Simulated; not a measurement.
## Cost against accuracy in the optics of TePb

How far do the settings move the optical read-outs of TePb?

Main program and level: unnamed code; DFT, PBE, plane-wave PAW, default files, scalar-relativistic, independent-particle optical response without local fields.

This is a report of a sequence of runs, with most program output left out.

### Step 1. Starting point

Symmetry: Fm-3m, No. 225, cubic system. Conventional cell: a = 6.462 Å, b = 6.462 Å, c = 6.462 Å, α = 90.00°, β = 90.00°, γ = 90.00°. Nearest to Pb lie 6 Te at 3.23 Å. Nearest to Te lie 6 Pb at 3.23 Å. Farther neighbours and most contacts between anions are not listed.

### Step 2. Spectrum

With the density converged, the vertical transitions are summed over the zone.

Contents of input.yaml:

```yaml
crystal:
  lattice:
    - [0.0, 3.231, 3.231]
    - [3.231, 0.0, 3.231]
    - [3.231, 3.231, 0.0]
  atoms:
    - { symbol: Pb, position: [0.0, 0.0, 0.0] }
    - { symbol: Te, position: [0.5, 0.5, 0.5] }
kpoints:
  mp_grid: { grid: [7, 7, 7] }
scf:
  occupations: { method: fixed }
hamiltonian:
  xc: pbe
  pseudopotentials: { kind: paw }
output:
  optics:
    e_range: [0, 14]
    de: 0.05
    sigma: 0.1
    nscf_kmesh: { grid: [6, 6, 6] }
    bands: { spectra_wanted_up_to: 14 }
```

Command:

```
$ dft run input.yaml --threads 4 --pin off --max-ram 8192MiB --backend cpu --events-out ev --progress --plain --runs-dir out
```

Run time: 11 s. Hardware: 4 threads of Arm Neoverse V1, shared host; peak memory 0.64 GiB.

Read-outs, printed or worked out from the files:

| Quantity | Value |
| --- | --- |
| electronic dielectric constant ε∞, mean over x, y and z (by symmetry where fewer were run) | 29.25 |
| absorption onset, first axis (α over 10⁴ cm⁻¹, or the direct gap if that lies higher) | 0.9647 eV |
| main peak of Im epsilon, first axis | 1.910 eV |
| photocurrent from vertical transitions in a film 500 nm thick on a perfect mirror (two passes), AM1.5G, no front reflection, all carriers collected | 50.98 mA/cm² |
| least direct gap on the mesh | 0.7311 eV |
| bands summed | 38 |
| spectra valid up to | 20.76 eV |
| program's estimate of the k-sum error in Im epsilon | 0.21 % |
| electrons in the f-sum | 18.35 |

The Im ε, any direction has structure finer than the step of the table below, so its rows give means over 0.5 eV, whole bins alone (the curve runs from 0 to 14 eV). Peaks (eV: height): 1.90: 98.8.

Table of Im ε, any direction by photon energy; means over each step:

| photon energy (eV) | Im ε, any direction |
| --- | --- |
| 0.5 | 0.0196 |
| 1.0 | 2.29 |
| 1.5 | 31.1 |
| 2.0 | 80.9 |
| 2.5 | 30.8 |
| 3.0 | 12.3 |
| 3.5 | 6.09 |
| 4.0 | 3.47 |
| 4.5 | 2.28 |
| 5.0 | 1.80 |
| 5.5 | 2.81 |
| 6.0 | 4.42 |
| 6.5 | 4.89 |
| 7.0 | 4.94 |
| 7.5 | 3.21 |
| 8.0 | 2.15 |
| 8.5 | 1.79 |
| 9.0 | 1.66 |
| 9.5 | 1.87 |
| 10.0 | 1.55 |
| 10.5 | 1.16 |
| 11.0 | 0.946 |
| 11.5 | 0.772 |
| 12.0 | 0.704 |
| 12.5 | 0.626 |
| 13.0 | 0.544 |
| 13.5 | 0.471 |

### Step 3. Scissors of 0.4 eV

The gap is opened by hand; the transitions move up and the static response falls.

input.yaml: that of step 2 with these lines changed.

```diff
@@ -20,2 +20,3 @@
     sigma: 0.1
+    scissors: 0.4
     nscf_kmesh: { grid: [6, 6, 6] }
```

Wall time 11 s (4 threads); peak memory 0.64 GiB.

Read-outs, printed or worked out from the files:

- electronic dielectric constant ε∞, mean over x, y and z (by symmetry where fewer were run): 24.67
- absorption onset, first axis (α over 10⁴ cm⁻¹, or the direct gap if that lies higher): 1.316 eV
- main peak of Im epsilon, first axis: 2.310 eV
- photocurrent from vertical transitions in a film 500 nm thick on a perfect mirror (two passes), AM1.5G, no front reflection, all carriers collected: 37.16 mA/cm²
- least direct gap on the mesh: 1.131 eV
- bands summed: 37
- spectra valid up to: 21.04 eV
- electrons in the f-sum: 17.83

The Im ε has structure finer than the step of the table below, so its rows give means over 0.5 eV, whole bins alone (the curve runs from 0 to 14 eV). Peaks (eV: height): base run 1.90: 98.8; scissors of 0.4 eV 2.30: 98.8.

The runs together. The Im ε by photon energy; means over each step:

| photon energy (eV) | base run | scissors of 0.4 eV |
| --- | --- | --- |
| 0.5 | 0.0196 | 0 |
| 1.0 | 2.29 | 0.0877 |
| 1.5 | 31.1 | 4.21 |
| 2.0 | 80.9 | 46.3 |
| 2.5 | 30.8 | 72.6 |
| 3.0 | 12.3 | 25.2 |
| 3.5 | 6.09 | 10.6 |
| 4.0 | 3.47 | 5.39 |
| 4.5 | 2.28 | 3.16 |
| 5.0 | 1.80 | 2.12 |
| 5.5 | 2.81 | 1.87 |
| 6.0 | 4.42 | 3.03 |
| 6.5 | 4.89 | 4.58 |
| 7.0 | 4.94 | 5.14 |
| 7.5 | 3.21 | 4.66 |
| 8.0 | 2.15 | 2.91 |
| 8.5 | 1.79 | 2.03 |
| 9.0 | 1.66 | 1.75 |
| 9.5 | 1.87 | 1.66 |
| 10.0 | 1.55 | 1.89 |
| 10.5 | 1.16 | 1.44 |
| 11.0 | 0.946 | 1.11 |
| 11.5 | 0.772 | 0.908 |
| 12.0 | 0.704 | 0.749 |
| 12.5 | 0.626 | 0.688 |
| 13.0 | 0.544 | 0.614 |
| 13.5 | 0.471 | 0.526 |

ε∞ goes from 29.2 to 24.7, the least direct gap goes from 0.731 to 1.13 eV, the onset goes from 0.965 to 1.32 eV and the main peak goes from 1.91 to 2.31 eV, at about the same cost.

### Step 4. Scissors of 0.8 eV

input.yaml: that of step 3 with these lines changed.

```diff
@@ -20,3 +20,3 @@
     sigma: 0.1
-    scissors: 0.4
+    scissors: 0.8
     nscf_kmesh: { grid: [6, 6, 6] }
```

Elapsed: 10 s, on 4 threads; peak memory 0.62 GiB; 39 s of CPU time.

Read-outs, printed or worked out from the files:

| Property | Result |
| --- | --- |
| electronic dielectric constant ε∞, mean over x, y and z (by symmetry where fewer were run) | 21.44 |
| absorption onset, first axis (α over 10⁴ cm⁻¹, or the direct gap if that lies higher) | 1.680 eV |
| main peak of Im epsilon, first axis | 2.710 eV |
| photocurrent from vertical transitions in a film 500 nm thick on a perfect mirror (two passes), AM1.5G, no front reflection, all carriers collected | 24.11 mA/cm² |
| least direct gap on the mesh | 1.531 eV |
| bands summed | 35 |
| spectra valid up to | 19.83 eV |
| electrons in the f-sum | 16.79 |

The Im ε has structure finer than the step of the table below, so its rows give means over 0.5 eV, whole bins alone (the curve runs from 0 to 14 eV). Peaks (eV: height): base run 1.90: 98.8; scissors of 0.8 eV 2.70: 98.8.

The runs together. The Im ε by photon energy; means over each step:

| photon energy (eV) | base run | scissors of 0.8 eV |
| --- | --- | --- |
| 0.5 | 0.0196 | 0 |
| 1.0 | 2.29 | 0 |
| 1.5 | 31.1 | 0.251 |
| 2.0 | 80.9 | 7.43 |
| 2.5 | 30.8 | 62.4 |
| 3.0 | 12.3 | 60.3 |
| 3.5 | 6.09 | 20.8 |
| 4.0 | 3.47 | 9.13 |
| 4.5 | 2.28 | 4.79 |
| 5.0 | 1.80 | 2.90 |
| 5.5 | 2.81 | 1.97 |
| 6.0 | 4.42 | 2.07 |
| 6.5 | 4.89 | 3.23 |
| 7.0 | 4.94 | 4.64 |
| 7.5 | 3.21 | 5.36 |
| 8.0 | 2.15 | 4.32 |
| 8.5 | 1.79 | 2.67 |
| 9.0 | 1.66 | 1.94 |
| 9.5 | 1.87 | 1.72 |
| 10.0 | 1.55 | 1.69 |
| 10.5 | 1.16 | 1.86 |
| 11.0 | 0.946 | 1.36 |
| 11.5 | 0.772 | 1.07 |
| 12.0 | 0.704 | 0.871 |
| 12.5 | 0.626 | 0.734 |
| 13.0 | 0.544 | 0.670 |
| 13.5 | 0.471 | 0.599 |

ε∞ goes from 29.2 to 21.4, the least direct gap goes from 0.731 to 1.53 eV, the onset goes from 0.965 to 1.68 eV and the main peak goes from 1.91 to 2.71 eV, at about the same cost.

### Step 5. Scissors of 1.2 eV

input.yaml: that of step 4 with these lines changed.

```diff
@@ -20,3 +20,3 @@
     sigma: 0.1
-    scissors: 0.8
+    scissors: 1.2
     nscf_kmesh: { grid: [6, 6, 6] }
```

Wall time 11 s (4 threads); peak memory 0.62 GiB.

This step gave:

- electronic dielectric constant ε∞, mean over x, y and z (by symmetry where fewer were run): 19.03
- absorption onset, first axis (α over 10⁴ cm⁻¹, or the direct gap if that lies higher): 2.054 eV
- main peak of Im epsilon, first axis: 3.110 eV
- photocurrent from vertical transitions in a film 500 nm thick on a perfect mirror (two passes), AM1.5G, no front reflection, all carriers collected: 14.02 mA/cm²
- least direct gap on the mesh: 1.931 eV
- spectra valid up to: 20.23 eV

The Im ε has structure finer than the step of the table below, so its rows give means over 0.5 eV, whole bins alone (the curve runs from 0 to 14 eV). Peaks (eV: height): base run 1.90: 98.8; scissors of 1.2 eV 3.10: 98.8.

The runs together. Table of Im ε by photon energy; means over each step:

| photon energy (eV) | base run | scissors of 1.2 eV |
| --- | --- | --- |
| 0.5 | 0.0196 | 0 |
| 1.0 | 2.29 | 0 |
| 1.5 | 31.1 | 0 |
| 2.0 | 80.9 | 0.582 |
| 2.5 | 30.8 | 12.4 |
| 3.0 | 12.3 | 75.4 |
| 3.5 | 6.09 | 48.0 |
| 4.0 | 3.47 | 17.3 |
| 4.5 | 2.28 | 7.93 |
| 5.0 | 1.80 | 4.27 |
| 5.5 | 2.81 | 2.67 |
| 6.0 | 4.42 | 1.87 |
| 6.5 | 4.89 | 2.33 |
| 7.0 | 4.94 | 3.55 |
| 7.5 | 3.21 | 4.75 |
| 8.0 | 2.15 | 5.35 |
| 8.5 | 1.79 | 3.94 |
| 9.0 | 1.66 | 2.46 |
| 9.5 | 1.87 | 1.87 |
| 10.0 | 1.55 | 1.70 |
| 10.5 | 1.16 | 1.73 |
| 11.0 | 0.946 | 1.80 |
| 11.5 | 0.772 | 1.28 |
| 12.0 | 0.704 | 1.03 |
| 12.5 | 0.626 | 0.834 |
| 13.0 | 0.544 | 0.725 |
| 13.5 | 0.471 | 0.653 |

ε∞ goes from 29.2 to 19.0, the least direct gap goes from 0.731 to 1.93 eV, the onset goes from 0.965 to 2.05 eV and the main peak goes from 1.91 to 3.11 eV, at about the same cost.

### Step 6. Scissors of 1.6 eV

input.yaml: that of step 5 with these lines changed.

```diff
@@ -20,3 +20,3 @@
     sigma: 0.1
-    scissors: 1.2
+    scissors: 1.6
     nscf_kmesh: { grid: [6, 6, 6] }
```

Run time: 10 s. Hardware: 4 threads; peak memory 0.62 GiB.

Read-outs, printed or worked out from the files:

* electronic dielectric constant ε∞, mean over x, y and z (by symmetry where fewer were run): 17.16
* absorption onset, first axis (α over 10⁴ cm⁻¹, or the direct gap if that lies higher): 2.432 eV
* main peak of Im epsilon, first axis: 3.510 eV
* photocurrent from vertical transitions in a film 500 nm thick on a perfect mirror (two passes), AM1.5G, no front reflection, all carriers collected: 7.348 mA/cm²
* least direct gap on the mesh: 2.331 eV
* spectra valid up to: 20.63 eV

The Im ε has structure finer than the step of the table below, so its rows give means over 0.5 eV, whole bins alone (the curve runs from 0 to 14 eV). Peaks (eV: height): base run 1.90: 98.8; scissors of 1.6 eV 3.50: 98.8.

The runs together. Im ε against photon energy; means over each step:

| photon energy (eV) | base run | scissors of 1.6 eV |
| --- | --- | --- |
| 0.5 | 0.0196 | 0 |
| 1.0 | 2.29 | 0 |
| 1.5 | 31.1 | 0 |
| 2.0 | 80.9 | 0.00183 |
| 2.5 | 30.8 | 1.20 |
| 3.0 | 12.3 | 19.8 |
| 3.5 | 6.09 | 82.0 |
| 4.0 | 3.47 | 38.1 |
| 4.5 | 2.28 | 14.5 |
| 5.0 | 1.80 | 6.93 |
| 5.5 | 2.81 | 3.84 |
| 6.0 | 4.42 | 2.47 |
| 6.5 | 4.89 | 1.81 |
| 7.0 | 4.94 | 2.57 |
| 7.5 | 3.21 | 4.04 |
| 8.0 | 2.15 | 4.80 |
| 8.5 | 1.79 | 5.16 |
| 9.0 | 1.66 | 3.56 |
| 9.5 | 1.87 | 2.29 |
| 10.0 | 1.55 | 1.82 |
| 10.5 | 1.16 | 1.67 |
| 11.0 | 0.946 | 1.80 |
| 11.5 | 0.772 | 1.68 |
| 12.0 | 0.704 | 1.22 |
| 12.5 | 0.626 | 0.986 |
| 13.0 | 0.544 | 0.801 |
| 13.5 | 0.471 | 0.715 |

ε∞ goes from 29.2 to 17.2, the least direct gap goes from 0.731 to 2.33 eV, the onset goes from 0.965 to 2.43 eV and the main peak goes from 1.91 to 3.51 eV, at about the same cost.

### Step 7. Scissors of 2 eV

input.yaml: that of step 6 with these lines changed.

```diff
@@ -20,3 +20,3 @@
     sigma: 0.1
-    scissors: 1.6
+    scissors: 2.0
     nscf_kmesh: { grid: [6, 6, 6] }
```

The job ended after 10 s (4 threads; peak memory 0.63 GiB).

Numbers from this step:

* electronic dielectric constant ε∞, mean over x, y and z (by symmetry where fewer were run): 15.65
* absorption onset, first axis (α over 10⁴ cm⁻¹, or the direct gap if that lies higher): 2.815 eV
* main peak of Im epsilon, first axis: 3.910 eV
* photocurrent from vertical transitions in a film 500 nm thick on a perfect mirror (two passes), AM1.5G, no front reflection, all carriers collected: 3.144 mA/cm²
* least direct gap on the mesh: 2.731 eV
* bands summed: 34
* spectra valid up to: 20.59 eV
* electrons in the f-sum: 16.30

The Im ε has structure finer than the step of the table below, so its rows give means over 0.5 eV, whole bins alone (the curve runs from 0 to 14 eV). Peaks (eV: height): base run 1.90: 98.8; scissors of 2 eV 3.90: 98.7.

The runs together. The Im ε by photon energy; means over each step:

| photon energy (eV) | base run | scissors of 2 eV |
| --- | --- | --- |
| 0.5 | 0.0196 | 0 |
| 1.0 | 2.29 | 0 |
| 1.5 | 31.1 | 0 |
| 2.0 | 80.9 | 0 |
| 2.5 | 30.8 | 0.0196 |
| 3.0 | 12.3 | 2.28 |
| 3.5 | 6.09 | 31.0 |
| 4.0 | 3.47 | 80.9 |
| 4.5 | 2.28 | 30.8 |
| 5.0 | 1.80 | 12.4 |
| 5.5 | 2.81 | 6.10 |
| 6.0 | 4.42 | 3.47 |
| 6.5 | 4.89 | 2.28 |
| 7.0 | 4.94 | 1.80 |
| 7.5 | 3.21 | 2.81 |
| 8.0 | 2.15 | 4.42 |
| 8.5 | 1.79 | 4.89 |
| 9.0 | 1.66 | 4.94 |
| 9.5 | 1.87 | 3.21 |
| 10.0 | 1.55 | 2.15 |
| 10.5 | 1.16 | 1.79 |
| 11.0 | 0.946 | 1.66 |
| 11.5 | 0.772 | 1.87 |
| 12.0 | 0.704 | 1.55 |
| 12.5 | 0.626 | 1.16 |
| 13.0 | 0.544 | 0.946 |
| 13.5 | 0.471 | 0.772 |

ε∞ goes from 29.2 to 15.7, the least direct gap goes from 0.731 to 2.73 eV, the onset goes from 0.965 to 2.81 eV and the main peak goes from 1.91 to 3.91 eV, at about the same cost.

### Step 8. Cost and result

Times are for 4 threads of Arm Neoverse V1, shared host. The series side by side:

| no. | run | least direct gap on the mesh (eV) | absorption onset, first axis (α over 10⁴ cm⁻¹, or the direct gap if that lies higher) (eV) | electronic dielectric constant ε∞, mean over x, y and z (by symmetry where fewer were run) | main peak of Im epsilon, first axis (eV) | time | memory (GiB) |
| --- | --- | --- | --- | --- | --- | --- | --- |
| 1 | spectrum | 0.7311 | 0.9647 | 29.25 | 1.910 | 11 s | 0.64 |
| 2 | scissors of 0.4 eV | 1.131 | 1.316 | 24.67 | 2.310 | 11 s | 0.64 |
| 3 | scissors of 0.8 eV | 1.531 | 1.680 | 21.44 | 2.710 | 10 s | 0.62 |
| 4 | scissors of 1.2 eV | 1.931 | 2.054 | 19.03 | 3.110 | 11 s | 0.62 |
| 5 | scissors of 1.6 eV | 2.331 | 2.432 | 17.16 | 3.510 | 10 s | 0.62 |
| 6 | scissors of 2 eV | 2.731 | 2.815 | 15.65 | 3.910 | 10 s | 0.63 |

### Step 9. Outcome

```yaml
electronic_dielectric_constant_eps_infinity_mean_over_x_y_and_z_by_symmetry_where_fewer_were_run_independent_particles: 29.2
absorption_onset_first_axis_alpha_over_1e4_cm_minus1_or_the_direct_gap_if_that_lies_higher: 0.965 eV
main_peak_of_im_epsilon_first_axis: 1.91 eV
photocurrent_from_vertical_transitions_in_a_film_500_nm_thick_on_a_perfect_mirror_two_passes_am1p5g_no_front_reflection_all_carriers_collected: 51.0 mA/cm²
```

What this shows: ε∞ moves most in “scissors of 2 eV” (-46 %), “scissors of 1.6 eV” (-41 %) and “scissors of 1.2 eV” (-35 %). The absorption coefficient passes 10⁴ cm⁻¹ at 0.96 eV, in the infrared, so it absorbs across the visible. Across the runs of step 8 the least direct gap on the mesh runs from 0.731 eV (spectrum) to 2.73 eV (scissors of 2 eV). Excitons and phonon-assisted transitions are missing, and so are local fields; PBE gaps are as a rule too small, which pulls the onset down and ε∞ up, while the missing spin-orbit coupling works the other way with such heavy atoms. In the base run ε includes the program's bounded estimate of what the bands above those summed add. Spin-orbit coupling is left out although heavy atoms are present.

[Logs are printed without paths, hosts, clocks, repeated set-up lines and the standing remarks that a program may print on its own settings, such as how far it seeks lower states.]

[Hosts, paths, dates, database ids (printed as entryN), source tags and the programs' standing remarks are cut or masked in the printed files.]
